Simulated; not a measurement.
## H_i (bond centre, by O) in TiO2 (Pbcn), charge 0

One charge state (0) of a hydrogen interstitial in TiO2 (Pbcn), run in a cell of 96 host atoms with 1 H put in.

Calculated with an electronic-structure code; plane-wave PAW DFT, r2SCAN; relaxation and single points of a defect supercell.

**1. Set-up**

The cell holds 97 atoms: 32 Ti, 64 O and 1 H. Cell: a = 9.092 Å, b = 11.028 Å, c = 9.789 Å, α = 90.0°, β = 90.0°, γ = 90.0°. It derives from TiO2 (space group Pbcn). Nearest the centre at fractional (0.318, 0.611, 0.583): H97 at 0.00 Å, Ti39 at 0.93 Å, O47 at 0.94 Å, O36 at 2.23 Å, O45 at 2.25 Å, O41 at 2.26 Å, O46 at 2.30 Å, Ti76 at 2.64 Å.

Known beforehand: the electronic dielectric constant, (8.12, 6.56, 7.66), and the static one, (96.87, 32.60, 88.33), computed on the host (DFPT, PBEsol, on the r2SCAN cell), and a cell off the functional's own equilibrium shifts the ionic part.

The cell's shortest repeat is 9.1 Å.

The total moment is held at 1 μB.

**2. Relaxation, r2SCAN**

Each atom starts 0.05 Å or so off its site in a random direction. Forces are taken at one point at (¼, ¼, ¼). The electron count is odd, so at least one spin is unpaired; this run locks the moment at 1 μB.

q0_M1.relax/input.yaml reads:

```yaml
crystal:
  lattice:
    - [9.09219236, 0.0, 0.0]
    - [0.0, 11.02767219, 0.0]
    - [0.0, 0.0, 9.78926936]
  atoms:
    - { symbol: Ti, position: [0.25, 0.33790918, 0.375] }
    - { symbol: Ti, position: [0.0, 0.41209082, 0.125] }
[... 3 atom lines left out ...]
    - { symbol: O, position: [0.11443544, 0.44091944, 0.45958336] }
    - { symbol: O, position: [0.38556456, 0.44091944, 0.29041664] }
[... 5 atom lines left out ...]
    - { symbol: Ti, position: [0.25, 0.33790918, 0.875] }
    - { symbol: Ti, position: [0.0, 0.41209082, 0.625] }
[... 2 atom lines left out ...]
    - { symbol: O, position: [0.36443544, 0.30908056, 0.54041664] }
    - { symbol: O, position: [0.11443544, 0.44091944, 0.95958336] }
    - { symbol: O, position: [0.38556456, 0.44091944, 0.79041664] }
    - { symbol: O, position: [0.13556456, 0.30908056, 0.70958336] }
[... 4 atom lines left out ...]
    - { symbol: Ti, position: [0.25, 0.83790918, 0.375] }
[... 1 atom line left out ...]
    - { symbol: Ti, position: [0.25, 0.66209082, 0.125] }
    - { symbol: Ti, position: [0.0, 0.58790918, 0.375] }
[... 1 atom line left out ...]
    - { symbol: O, position: [0.11443544, 0.94091944, 0.45958336] }
    - { symbol: O, position: [0.38556456, 0.94091944, 0.29041664] }
    - { symbol: O, position: [0.13556456, 0.80908056, 0.20958336] }
    - { symbol: O, position: [0.36443544, 0.69091944, 0.29041664] }
    - { symbol: O, position: [0.11443544, 0.55908056, 0.20958336] }
    - { symbol: O, position: [0.38556456, 0.55908056, 0.04041664] }
    - { symbol: O, position: [0.13556456, 0.69091944, 0.45958336] }
    - { symbol: Ti, position: [0.25, 0.83790918, 0.875] }
    - { symbol: Ti, position: [0.0, 0.91209082, 0.625] }
    - { symbol: Ti, position: [0.25, 0.66209082, 0.625] }
    - { symbol: Ti, position: [0.0, 0.58790918, 0.875] }
    - { symbol: O, position: [0.36443544, 0.80908056, 0.54041664] }
[... 1 atom line left out ...]
    - { symbol: O, position: [0.38556456, 0.94091944, 0.79041664] }
    - { symbol: O, position: [0.13556456, 0.80908056, 0.70958336] }
    - { symbol: O, position: [0.36443544, 0.69091944, 0.79041664] }
    - { symbol: O, position: [0.11443544, 0.55908056, 0.70958336] }
    - { symbol: O, position: [0.38556456, 0.55908056, 0.54041664] }
    - { symbol: O, position: [0.13556456, 0.69091944, 0.95958336] }
[... 5 atom lines left out ...]
    - { symbol: O, position: [0.61443544, 0.44091944, 0.45958336] }
[... 7 atom lines left out ...]
    - { symbol: Ti, position: [0.5, 0.41209082, 0.625] }
[... 5 atom lines left out ...]
    - { symbol: O, position: [0.63556456, 0.30908056, 0.70958336] }
[... 7 atom lines left out ...]
    - { symbol: Ti, position: [0.5, 0.58790918, 0.375] }
[... 5 atom lines left out ...]
    - { symbol: O, position: [0.61443544, 0.55908056, 0.20958336] }
[... 1 atom line left out ...]
    - { symbol: O, position: [0.63556456, 0.69091944, 0.45958336] }
[... 1 atom line left out ...]
    - { symbol: Ti, position: [0.5, 0.91209082, 0.625] }
    - { symbol: Ti, position: [0.75, 0.66209082, 0.625] }
    - { symbol: Ti, position: [0.5, 0.58790918, 0.875] }
    - { symbol: O, position: [0.86443544, 0.80908056, 0.54041664] }
[... 2 atom lines left out ...]
    - { symbol: O, position: [0.63556456, 0.80908056, 0.70958336] }
    - { symbol: O, position: [0.86443544, 0.69091944, 0.79041664] }
    - { symbol: O, position: [0.61443544, 0.55908056, 0.70958336] }
    - { symbol: O, position: [0.88556456, 0.55908056, 0.54041664] }
[... 1 atom line left out ...]
    - { symbol: H, position: [0.317863, 0.611321, 0.582838] }
  host:
    repeats: [2, 2, 2]
    atoms:
      - { symbol: Ti, position: [0.5, 0.67581836, 0.75] }
      - { symbol: Ti, position: [0.0, 0.82418164, 0.25] }
      # ... 10 more atoms of the perfect host
basis:
  ecutwfc: 500
  xc_grid: 2
hamiltonian:
  xc: r2scan
  pseudopotentials: { kind: paw, paw: { folder: soft_1 } }
kpoints:
  mp_grid: { grid: [1, 1, 1], shift: [0.25, 0.25, 0.25] }
magnetization:
  spin_polarized: true
  initial_magnetization: 1
  spin_locking: { lock_magnetization: hard }
scf:
  occupations: { method: fixed }
  max_iter: 80
output:
  forces: true
  charged_corrections:
    epsilon: [8.12, 6.56, 7.66]
    static_epsilon: [96.87, 32.6, 88.33]
    defect_position: [0.317863, 0.611321, 0.582838]
relax:
  f_tol: 0.02
  max_steps: 80
  random_displacement: { amplitude: 0.05, seed: 7736 }
checkpoint:
  write: "../q0_M1.relax.run"
  compress: false
  write_wavefunctions: true
  write_every: 100000
```

Run with:

```sh
$ dft run input.yaml --threads 4 --pin off --max-ram 15073MiB --backend cpu --events-out ev --progress --plain --runs-dir out
```

Numbers of over 12 decimals in the logs are rounded to 6 here.

Output:

```text
[... repeated set-up lines and file paths are left out, and long positions are rounded to six places ...]
Warning: This run holds its total moment fixed (magnetization.spin_locking.lock_magnetization: hard) and mixes its density by anderson or broyden (scf.mixing.algorithm, typed or taken by auto). [...]
Engine: dft, aarch64-unknown-linux-gnu
Pseudopotentials: kind: paw
Pseudopotential: Ti, paw, valence charge 12, recommended cutoff 500 eV (meta_gga), soft_1/Ti.paw
Pseudopotential: O, paw, valence charge 6, recommended cutoff 500 eV (meta_gga), soft_1/O.paw
Pseudopotential: H, paw, valence charge 1, recommended cutoff 500 eV (meta_gga), soft_1/H.paw
Functional definition: r2SCAN
  parameter k0 = 0.174
  parameter k1 = 0.065
  parameter a1 = 4.9479
  exchange = r2scan_x(k0 = k0, k1 = k1, a1 = a1)
  correlation = r2scan_c
Crystal: 97 atoms, lattice volume = 981.528 Å³
Basis set: ecut = 500 eV, 24899 PW (Γ), exchange–correlation on 144×162×144 points (8 copies of the dense FFT grid, shifted against one another)
Bands: 482, of which v1, the nominal top of the filled ones, is band 385 counted from 1 (384 counted from 0)
Symmetry: 1 space group operations
k-points: 1
Non-local potential: Ti, projectors of the file, l = 0: 3, l = 1: 2, l = 2: 3, l = 3: 1
Non-local potential: O, projectors of the file, l = 0: 2, l = 1: 2, l = 2: 1
Non-local potential: H, projectors of the file, l = 0: 2, l = 1: 1
PAW form: soft (Blöchl's): semilocal exchange-correlation on the pseudo side does not see the compensation charge
PAW frozen core: Ti, regenerated for the run's functional (the file was generated under x = pbe(κ = 0.804, μ = 0.219515), c = pbe(β = 0.066725))
PAW frozen core: O, regenerated for the run's functional (the file was generated under x = pbe(κ = 0.804, μ = 0.219515), c = pbe(β = 0.066725))
PAW one-centre angular grid: Ti, 590 points (default); XC on 160 Gauss nodes
PAW one-centre angular grid: O, 302 points (default); XC on 160 Gauss nodes
PAW one-centre angular grid: H, 302 points (default); XC on 160 Gauss nodes
Initial density: superposition of atomic densities (chi_scale 0.1, normalization cell, long waves kept (reshape's long-wave potential 0.07 eV rms))
Starting moments: Σ|m| = 1 μB on 97 of 97 sites
Initial wavefunctions: pseudopotential atomic-orbital guess
Functional: x = r2scan, c = r2scan; τ floored in thin density (d = 2e-4 eV/Å³)
SCF iter   1: F=—  HF=-116678.418983 eV  |F-HF|=—  |Δ(HF+E_count)|=         —  Δρ=4.50e-2 (↑4.50e-2 ↓4.10e-2)  dr2=7.48e1  dr2_τ=2.88e0  dr2_m=5.29e-1  M=1.000 μB ∫|m|=1.094 μB  β_m=1.20  ethr=3.10e-3  ⟨swp⟩=5.0  Hψ=3180  notcnv=0  defer=126
preconditioner: auto → Resta (q_TF=auto, 2.620 Å⁻¹)  ε∞=7.2  [insulator: Δε(μ)=0.047 eV  Ē_g=10.811 eV  n_scr=286 (ndim 8)  ℏωp=26.8 eV  f_vac=0.000  ε∞_Penn≈7.2]
spin=Collinear: Resta preconditioning applied to the charge; magnetization (m = ρ↑ − ρ↓) channel mixes plain (no charge-response kernel on spin).
SCF iter   2: F=—  HF=-116676.319913 eV  |F-HF|=—  |Δ(HF+E_count)|=    2.10e0  Δρ=2.34e-2 (↑2.30e-2 ↓2.34e-2)  dr2=1.77e1  dr2_τ=3.18e-1  dr2_m=1.67e-2  M=1.000 μB ∫|m|=1.123 μB  β_m=1.20  ethr=3.10e-3  ⟨swp⟩=3.0  Hψ=1786  notcnv=0  defer=179  κ⁻¹=1.0e0(r=1)
SCF iter   3: F=—  HF=-116678.706188 eV  |F-HF|=—  |Δ(HF+E_count)|=    2.39e0  Δρ=1.55e-2 (↑1.55e-2 ↓1.55e-2)  dr2=6.55e0  dr2_τ=1.07e-1  dr2_m=6.84e-3  M=1.000 μB ∫|m|=1.283 μB  β_m=1.20  ethr=2.31e-3  ⟨swp⟩=2.5  Hψ=1123  notcnv=0  defer=181  κ⁻¹=5.6e-2(r=2)
SCF iter   4: F=—  HF=-116679.735207 eV  |F-HF|=—  |Δ(HF+E_count)|=    1.03e0  Δρ=8.47e-3 (↑8.47e-3 ↓7.96e-3)  dr2=1.89e0  dr2_τ=3.02e-2  dr2_m=1.20e-2  M=1.000 μB ∫|m|=1.291 μB  β_m=1.20  ethr=8.51e-4  ⟨swp⟩=2.5  Hψ=1659  notcnv=0  defer=182  κ⁻¹=1.8e-2(r=3)
SCF iter   5: F=—  HF=-116679.933445 eV  |F-HF|=—  |Δ(HF+E_count)|=   1.98e-1  Δρ=3.87e-3 (↑3.87e-3 ↓3.61e-3)  dr2=2.97e-1  dr2_τ=6.84e-3  dr2_m=1.34e-2  M=1.000 μB ∫|m|=1.232 μB  β_m=1.20  ethr=2.46e-4  ⟨swp⟩=3.5  Hψ=1693  notcnv=0  defer=187  κ⁻¹=6.8e-3(r=4)
SCF iter   6: F=—  HF=-116680.007855 eV  |F-HF|=—  |Δ(HF+E_count)|=   7.44e-2  Δρ=2.69e-3 (↑2.69e-3 ↓2.38e-3)  dr2=1.25e-1  dr2_τ=2.36e-3  dr2_m=9.83e-4  M=1.000 μB ∫|m|=1.205 μB  β_m=1.20  ethr=3.86e-5  ⟨swp⟩=2.5  Hψ=1674  notcnv=0  defer=186  κ⁻¹=1.2e-3(r=5)
SCF iter   7: F=—  HF=-116680.057441 eV  |F-HF|=—  |Δ(HF+E_count)|=   4.96e-2  Δρ=1.96e-3 (↑1.96e-3 ↓1.49e-3)  dr2=5.70e-2  dr2_τ=9.54e-4  dr2_m=1.83e-3  M=1.000 μB ∫|m|=1.178 μB  β_m=1.20  ethr=1.62e-5  ⟨swp⟩=4.0  Hψ=1556  notcnv=0  defer=191  κ⁻¹=5.0e-4(r=6)
SCF iter   8: F=—  HF=-116680.086704 eV  |F-HF|=—  |Δ(HF+E_count)|=   2.93e-2  Δρ=1.45e-3 (↑1.45e-3 ↓1.02e-3)  dr2=2.76e-2  dr2_τ=3.60e-4  dr2_m=8.63e-4  M=1.000 μB ∫|m|=1.165 μB  β_m=1.20  ethr=7.42e-6  ⟨swp⟩=4.0  Hψ=1556  notcnv=0  defer=191  κ⁻¹=9.8e-5(r=7)
SCF iter   9: F=—  HF=-116680.100828 eV  |F-HF|=—  |Δ(HF+E_count)|=   1.41e-2  Δρ=1.03e-3 (↑1.03e-3 ↓7.76e-4)  dr2=1.24e-2  dr2_τ=1.71e-4  dr2_m=2.63e-4  M=1.000 μB ∫|m|=1.152 μB  β_m=1.20  ethr=3.59e-6  ⟨swp⟩=4.0  Hψ=1750  notcnv=0  defer=191  κ⁻¹=2.4e-5(r=8)
SCF iter  10: F=—  HF=-116680.109224 eV  |F-HF|=—  |Δ(HF+E_count)|=   8.40e-3  Δρ=6.58e-4 (↑6.58e-4 ↓5.02e-4)  dr2=5.12e-3  dr2_τ=6.26e-5  dr2_m=1.03e-4  M=1.000 μB ∫|m|=1.143 μB  β_m=1.20  ethr=1.62e-6  ⟨swp⟩=3.5  Hψ=1937  notcnv=0  defer=185  κ⁻¹=9.3e-5(r=8)
SCF iter  11: F=—  HF=-116680.115592 eV  |F-HF|=—  |Δ(HF+E_count)|=   6.37e-3  Δρ=4.24e-4 (↑4.24e-4 ↓2.73e-4)  dr2=2.43e-3  dr2_τ=2.97e-5  dr2_m=1.08e-4  M=1.000 μB ∫|m|=1.138 μB  β_m=1.20  ethr=6.66e-7  ⟨swp⟩=2.5  Hψ=1840  notcnv=0  defer=191  κ⁻¹=9.6e-5(r=8)
SCF iter  12: F=—  HF=-116680.116804 eV  |F-HF|=—  |Δ(HF+E_count)|=   1.21e-3  Δρ=2.37e-4 (↑2.37e-4 ↓1.83e-4)  dr2=7.46e-4  dr2_τ=1.11e-5  dr2_m=2.25e-5  M=1.000 μB ∫|m|=1.137 μB  β_m=1.20  ethr=3.16e-7  ⟨swp⟩=3.0  Hψ=1895  notcnv=0  defer=191  κ⁻¹=1.2e-4(r=8)
SCF iter  13: F=—  HF=-116680.117380 eV  |F-HF|=—  |Δ(HF+E_count)|=   5.75e-4  Δρ=1.16e-4 (↑1.16e-4 ↓9.29e-5)  dr2=2.01e-4  dr2_τ=3.85e-6  dr2_m=4.10e-6  M=1.000 μB ∫|m|=1.136 μB  β_m=1.20  ethr=9.70e-8  ⟨swp⟩=3.0  Hψ=2070  notcnv=0  defer=191  κ⁻¹=5.1e-4(r=8)
SCF iter  14: F=—  HF=-116680.117519 eV  |F-HF|=—  |Δ(HF+E_count)|=   1.40e-4  Δρ=5.44e-5 (↑5.44e-5 ↓4.83e-5)  dr2=4.61e-5  dr2_τ=1.26e-6  dr2_m=8.81e-7  M=1.000 μB ∫|m|=1.136 μB  β_m=1.20  ethr=2.61e-8  ⟨swp⟩=3.0  Hψ=1941  notcnv=0  defer=191  κ⁻¹=3.0e-4(r=8)
[...]
relax step  12: F+E_penalty+E_count = -116696.87441663 eV  Δ(F+E_penalty+E_count) = -1.852e-3 eV  max|allowed force component| = 3.133e-1 eV/Å  Δτ_max = 0.0607 Å  (10 SCF iters, dr2 threshold 4.82e-6 eV, accepted)
relax step  13: F+E_penalty+E_count = -116696.88728373 eV  Δ(F+E_penalty+E_count) = -1.287e-2 eV  max|allowed force component| = 5.900e-2 eV/Å  Δτ_max = 0.0325 Å  (7 SCF iters, dr2 threshold 1.63e-5 eV, accepted)
relax step  14: F+E_penalty+E_count = -116696.88778294 eV  Δ(F+E_penalty+E_count) = -4.992e-4 eV  max|allowed force component| = 2.488e-2 eV/Å  Δτ_max = 0.0044 Å  (10 SCF iters, accepted)
SCF iter   1: F=—  HF=-116696.886071 eV  |F-HF|=—  |Δ(HF+E_count)|=         —  Δρ=3.76e-5 (↑3.76e-5 ↓3.62e-5)  dr2=3.34e-5  dr2_τ=9.42e-5  dr2_m=5.88e-7  M=1.000 μB ∫|m|=1.291 μB  β_m=1.20  ethr=3.96e-8  ⟨swp⟩=5.0  Hψ=1931  notcnv=0  defer=150
SCF iter   2: F=—  HF=-116696.887930 eV  |F-HF|=—  |Δ(HF+E_count)|=   1.86e-3  Δρ=2.62e-5 (↑2.62e-5 ↓2.48e-5)  dr2=1.52e-5  dr2_τ=3.09e-7  dr2_m=1.00e-7  M=1.000 μB ∫|m|=1.291 μB  β_m=1.20  ethr=4.34e-9  ⟨swp⟩=2.0  Hψ=1796  notcnv=0  defer=150  κ⁻¹=1.0e0(r=1)
SCF iter   3: F=—  HF=-116696.887929 eV  |F-HF|=—  |Δ(HF+E_count)|=   6.25e-7  Δρ=1.58e-5 (↑1.54e-5 ↓1.58e-5)  dr2=5.27e-6  dr2_τ=1.15e-7  dr2_m=2.42e-8  M=1.000 μB ∫|m|=1.291 μB  β_m=1.20  ethr=1.98e-9  ⟨swp⟩=2.5  Hψ=1429  notcnv=0  defer=150  κ⁻¹=3.8e-2(r=2)
SCF iter   4: F=—  HF=-116696.887929 eV  |F-HF|=—  |Δ(HF+E_count)|=   5.35e-7  Δρ=8.26e-6 (↑8.26e-6 ↓7.01e-6)  dr2=1.72e-6  dr2_τ=3.05e-8  dr2_m=3.87e-8  M=1.000 μB ∫|m|=1.291 μB  β_m=1.20  ethr=6.86e-10  ⟨swp⟩=2.5  Hψ=1696  notcnv=0  defer=150  κ⁻¹=4.5e-3(r=3)
SCF iter   5: F=—  HF=-116696.887929 eV  |F-HF|=—  |Δ(HF+E_count)|=   1.86e-8  Δρ=4.81e-6 (↑4.71e-6 ↓4.81e-6)  dr2=5.67e-7  dr2_τ=1.23e-8  dr2_m=1.62e-8  M=1.000 μB ∫|m|=1.291 μB  β_m=1.20  ethr=2.24e-10  ⟨swp⟩=2.0  Hψ=1522  notcnv=0  defer=150  κ⁻¹=4.2e-3(r=4)
SCF iter   6: F=—  HF=-116696.887930 eV  |F-HF|=—  |Δ(HF+E_count)|=   7.88e-8  Δρ=3.42e-6 (↑3.42e-6 ↓1.72e-6)  dr2=2.53e-7  dr2_τ=4.39e-9  dr2_m=1.89e-8  M=1.000 μB ∫|m|=1.291 μB  β_m=1.20  ethr=7.38e-11  ⟨swp⟩=2.5  Hψ=1524  notcnv=0  defer=150  κ⁻¹=3.4e-4(r=5)
SCF iter   7: F=-116696.887930 eV  HF=-116696.887930 eV  |F-HF|=4.51e-9  |Δ(HF+E_count)|=   3.75e-9  Δρ=1.25e-6 (↑1.25e-6 ↓1.22e-6)  dr2=3.39e-8  dr2_τ=8.33e-10  dr2_m=5.85e-10  M=1.000 μB ∫|m|=1.291 μB  ethr=1.30e-11  ⟨swp⟩=2.5  Hψ=3213  notcnv=0
SCF 15 converged in 7 iterations: F = -116696.887930 eV  dr2 = 3.39e-8
relax step  15: F+E_penalty+E_count = -116696.88792954 eV  Δ(F+E_penalty+E_count) = -1.466e-4 eV  max|allowed force component| = 1.313e-2 eV/Å  Δτ_max = 0.0011 Å  (7 SCF iters, accepted)
NSCF: frozen V_eff on 1 k-points
the band table was solved once a step of the walk had ended and its energy, with any forces and stress, was formed, with the checks that follow a solve (3494 applications of the Hamiltonian). They found nothing against the state; [...]
iter 1 solved again at ethr=4.41e-12 eV; its pass at ethr=3.10e-3 eV (dr2=3.39e-8 eV) is discarded
SCF iter   1: F=—  HF=-116696.887930 eV  |F-HF|=—  |Δ(HF+E_count)|=         —  Δρ=1.25e-6 (↑1.25e-6 ↓1.22e-6)  dr2=3.39e-8  dr2_τ=8.32e-10  dr2_m=5.86e-10  M=1.000 μB ∫|m|=1.291 μB  β_m=1.20  ethr=4.41e-12  ⟨swp⟩=3.0  Hψ=3445  notcnv=0
SCF iter   2: F=-116696.887930 eV  HF=-116696.887930 eV  |F-HF|=2.81e-9  |Δ(HF+E_count)|=   4.54e-9  Δρ=9.07e-7 (↑9.07e-7 ↓8.98e-7)  dr2=2.08e-8  dr2_τ=4.27e-10  dr2_m=3.30e-11  M=1.000 μB ∫|m|=1.291 μB  ethr=4.41e-12  ⟨swp⟩=2.0  Hψ=1735  notcnv=0
SCF 16 converged in 2 iterations: F = -116696.887930 eV  dr2 = 2.08e-8
NSCF: frozen V_eff on 1 k-points
the band table was solved once a step of the walk had ended and its energy, with any forces and stress, was formed, with the checks that follow a solve (2681 applications of the Hamiltonian). They found nothing against the state; [...]
SCF converged after 2 iterations
Stability not checked: this state was not tested for a lower state beside it, because the mixer in use, unlike msr1, does not test its closes by its own steps (another_mixer; see scf.mixing.algorithm and scf.lower_state_search)
Magnetization: 1.0000 μB (385.0000 up, 384.0000 down)
Absolute magnetization: 1.2874 μB (∫|ρ↑−ρ↓|, with the PAW one-centre terms)
Spin contamination: 0.0042 ħ² per cell (⟨S²⟩ above its minimum at these occupations)
Per-site moments (μB) at R_I (Å): [(0.00262369, 0.770984), (0.00264222, 0.767968), (0.00247311, 0.767633), [... 94 left out ...]
Free energy (F): -116696.887930 eV
Harris-Foulkes:  -116696.887930 eV  (|F-HF|=2.81e-9)
Internal energy: -116696.887930 eV  (E = F + TS)
E sigma→0 (E₀):  -116696.887930 eV
Fermi energy:    11.577002 (↑ 11.577002, ↓ 8.479716) eV
--- Per-component energies (eV) ---
  E_band       = -6815.698924
  E_kinetic    = 19826.740289
  E_local      = -49468.048139  (includes V_loc(G=0)·N_el)
  E_nonlocal   = 5096.732561
  E_hartree    = 18612.960175
  E_xc         = -8200.916708
  E_vxc        = -11783.370539  (∫ρ·V_xc dr)
  E_paw        = -44075.074155  (= ΣΔE_a)
  E_vpaw       = -8467.107740  (= ΣTr[D̂ρ^β])
  E_aug_tail   = 0.016554  (compensation charges beyond the density's cutoff)
  E_vtau       = 753.418458  (kinetic-family band-sum trace: ∫τ·v_τ [+ j·A + Jᵃ·Aᵃ] dr)
  E_ewald      = -58479.143670
  E_core_change = -10.154836  (= ΣΔE_core)
  E_smearing   = -0.000000  (= −TS)
  E_closure    = 0.000000  (closes the sum)
  Σ components = -116696.887930   (vs F -116696.887930, Δ=0.00e0)
--- Forces (eV/Å), atoms counted from 1 ---
  atom   1  Ti    -0.00759617     0.00390264     0.00117678
  atom   2  Ti    -0.00331002     0.00762928     0.00243719
  [... 16 atoms left out ...]
  atom  19  O      0.00164161     0.00197172    -0.00212789
  [... 16 atoms left out ...]
  atom  36  O      0.00389189     0.00237767     0.00161209
  [... 2 atoms left out ...]
  atom  39  Ti     0.00223484     0.00728762     0.00164803
  [... 1 atom left out ...]
  atom  41  O     -0.00222950    -0.00379260     0.00100010
  [... 3 atoms left out ...]
  atom  45  O     -0.00077832     0.00045636     0.00176148
  atom  46  O     -0.00038396    -0.00024918     0.00345295
  atom  47  O     -0.00271955     0.00045246    -0.00042672
  [... 14 atoms left out ...]
  atom  62  Ti    -0.00506430    -0.00875636    -0.00145078
  [... 13 atoms left out ...]
  atom  76  Ti     0.00067399     0.00162151     0.00926793
  [... 20 atoms left out ...]
  atom  97  H      0.00142163    -0.00065316     0.00478725
  max |Σ_I F_I| component: 5.32e-3 eV/Å
--- Band table (eV) ---
  k-point 0 ↑: bands = ["-49.9801", "-49.9704", "-49.9662", "-49.9651", [... 474 left out ...] "13.6949", "13.7141", "14.2437", "14.3187"]
  k-point 0 ↓: bands = ["-49.9646", "-49.9599", "-49.9555", "-49.9523", [... 474 left out ...] "13.7527", "13.8278", "14.2619", "14.3356"]
--- Relaxed structure (15 steps of the walk, 15 accepted, 0 SCFs on fresh bases) ---
  F+E_penalty+E_count = -116696.88792954 eV   max|allowed force component| = 1.313e-2 eV/Å
  atoms:
    - { symbol: Ti, position: [0.249190, 0.337688, 0.374347] }
    - { symbol: Ti, position: [-0.000110, 0.411738, 0.126263] }
    [... 16 atoms left out ...]
    - { symbol: O, position: [0.385245, 0.439295, 0.789460] }
    [... 16 atoms left out ...]
    - { symbol: O, position: [0.132373, 0.690622, 0.457459] }
    [... 2 atoms left out ...]
    - { symbol: Ti, position: [0.229480, 0.676049, 0.632685] }
    [... 1 atom left out ...]
    - { symbol: O, position: [0.360726, 0.811201, 0.541374] }
    [... 3 atoms left out ...]
    - { symbol: O, position: [0.364485, 0.689530, 0.790788] }
    - { symbol: O, position: [0.109779, 0.558488, 0.710598] }
    - { symbol: O, position: [0.391674, 0.568099, 0.547164] }
    [... 14 atoms left out ...]
    - { symbol: Ti, position: [0.501873, 0.405104, 0.626999] }
    [... 13 atoms left out ...]
    - { symbol: Ti, position: [0.505598, 0.587522, 0.362093] }
    [... 20 atoms left out ...]
    - { symbol: H, position: [0.467526, 0.611612, 0.599164] }
```

Run time: 27 min. Hardware: 4 threads of Arm Neoverse V2, shared host; peak memory 6.9 GiB; 1.8 h of CPU time.

Relaxation path:

| step | energy less that of the first step (eV) | largest force component (eV/Å) |
| --- | --- | --- |
| 1 | 0.0000 | 38.4926 |
| 2 | -9.8695 | 14.1722 |
| 3 | -13.0966 | 6.3343 |
| 4 | -14.8577 | 2.2432 |
| 5 | -15.3548 | 1.9652 |
| 6 | -15.7855 | 1.6541 |
| 7 | -16.1003 | 1.4605 |
| 8 | -16.4177 | 1.6807 |
| 9 | -16.7114 | 0.6035 |
| 10 | -16.7461 | 0.4171 |
| 11 | -16.7550 | 0.1702 |
| 12 | -16.7569 | 0.3133 |
| 13 | -16.7697 | 0.0590 |
| 14 | -16.7702 | 0.0249 |
| 15 | -16.7704 | 0.0131 |

The atoms that moved most (Å, from the sites as typed, ahead of the random displacement, the mean shift of all atoms taken out):

| atom | dx | dy | dz | length |
| --- | --- | --- | --- | --- |
| H97 | 1.358 | 0.004 | 0.159 | 1.367 |
| Ti39 | -0.189 | 0.155 | 0.075 | 0.255 |
| Ti76 | 0.048 | -0.004 | -0.127 | 0.136 |
| O47 | 0.053 | 0.100 | 0.065 | 0.131 |
| O44 | -0.070 | 0.059 | 0.014 | 0.093 |
| Ti38 | -0.073 | 0.045 | -0.029 | 0.091 |
| Ti62 | 0.014 | -0.076 | 0.019 | 0.080 |
| Ti75 | 0.032 | 0.048 | -0.031 | 0.065 |

The largest force component ends at 0.0131 eV/Å, within the tolerance of 0.02 eV/Å. The energy fell by 16.77 eV, counted from the randomly displaced start.

Neighbours of H97 at the end:

| atom | distance (Å) |
| --- | --- |
| O47 | 0.982 |
| O94 | 1.777 |
| O84 | 2.206 |
| O45 | 2.266 |
| Ti39 | 2.302 |
| Ti62 | 2.315 |
| Ti76 | 2.361 |
| O41 | 2.471 |

(Part 1 of 2 ends here.)

[Logs are printed without paths, hosts, clocks, repeated set-up lines and the standing remarks that a program may print on its own settings, such as how far it seeks lower states.]

[Hosts, paths, dates, database ids (printed as entryN), source tags and the programs' standing remarks are cut or masked in the printed files.]

[A defect's name tells the site on which it was built; relaxed atoms can leave that site.]

[For some hosts the program warned that the k-mesh of the response run may be too coarse for force constants and the static dielectric constant; such warnings are not shown here.]
